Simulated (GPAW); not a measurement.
# The B K excitation threshold of BP (P6_3mc) under uniform strain

For each volume the threshold was computed as E(hole) − E(ground) plus the lowest empty eigenvalue of the hole cell (GPAW, LDA, 12-atom cell, total energies on 4×4×4 k points, the eigenvalue on 5×5×5, hole spin-paired). The values are raw, 6 eV above the value with the free atom's term for the hole's spin taken off; only their change is used. The threshold is the spectrum's zero, where absorption may be weak, not the visible edge.

| volume | ln(V/V₀) | threshold (eV) |
| --- | --- | --- |
| V × 0.94 | -0.06188 | ? |
| V × 0.97 | -0.03046 | 191.726 |
| V × 1 | +0.00000 | 191.944 |
| V × 1.03 | +0.02956 | 192.110 |
| V × 1.06 | +0.05827 | 192.221 |

**Question.** Fit a straight line in ln(V/V₀), give its slope, and predict the threshold at V × 0.94.

The means of the given rows are x̄ = +0.01434 and Ē = 192.000 eV. Σ(x − x̄)(E − Ē) = 0.02446 and Σ(x − x̄)² = 0.004374, so the slope is +5.59 eV, and the line passes the given rows within 0.025 eV. At x = -0.06188 it gives 192.000 + (+5.59) × (-0.07622) = 191.574 eV. The run gives 191.495 eV, a miss of +0.079 eV over a total move of +0.726 eV. The rows bend away from the line, so the slope is only a mean over the range. It stands for the clamped-ion volume deformation potential of the lowest empty level of the hole cell on this mesh (the hole may pull it below the band edge) against the B 1s level, with the hole's relaxation included: the threshold rises by 0.056 eV for 1 % of expansion. The charged cell's image error also scales with the cell's size and isn't taken out.

Measured cost of this study's runs, whether or not they are used above (GPAW, LDA, BP, cutoff 430 eV), all on 4 MPI ranks of AMD EPYC 9R14 (Zen 4), shared host:

| run | atoms | k-mesh | spectrum's k-mesh | empty bands | core hole | wall time |
| --- | --- | --- | --- | --- | --- | --- |
| SCF | 4 | 9×9×5 | – | – | – | 4.9 s |
| core-level spectrum | 12 | 4×4×4 | 5×5×5 | 86 | FCH | 62 s |
| core-level spectrum | 12 | 4×4×4 | 5×5×5 | 81 | FCH | 58 s |
| core-level spectrum | 12 | 4×4×4 | 5×5×5 | 84 | FCH | 59 s |
| core-level spectrum | 12 | 4×4×4 | 5×5×5 | 89 | FCH | 61 s |
| core-level spectrum | 12 | 4×4×4 | 5×5×5 | 91 | FCH | 64 s |

[Hosts, paths, dates, database ids (printed as entryN), source tags and the programs' standing remarks are cut or masked in the printed files.]

[Lists of maxima count a maximum above −3 eV only where it reaches 4 % of the highest in the window and stands out from its surroundings by 2 % of it (1.5 % where it reaches 55 %); shoulders and weaker maxima are passed over, and of the rest the first, up to two pre-edge ones and the few strongest are named.]
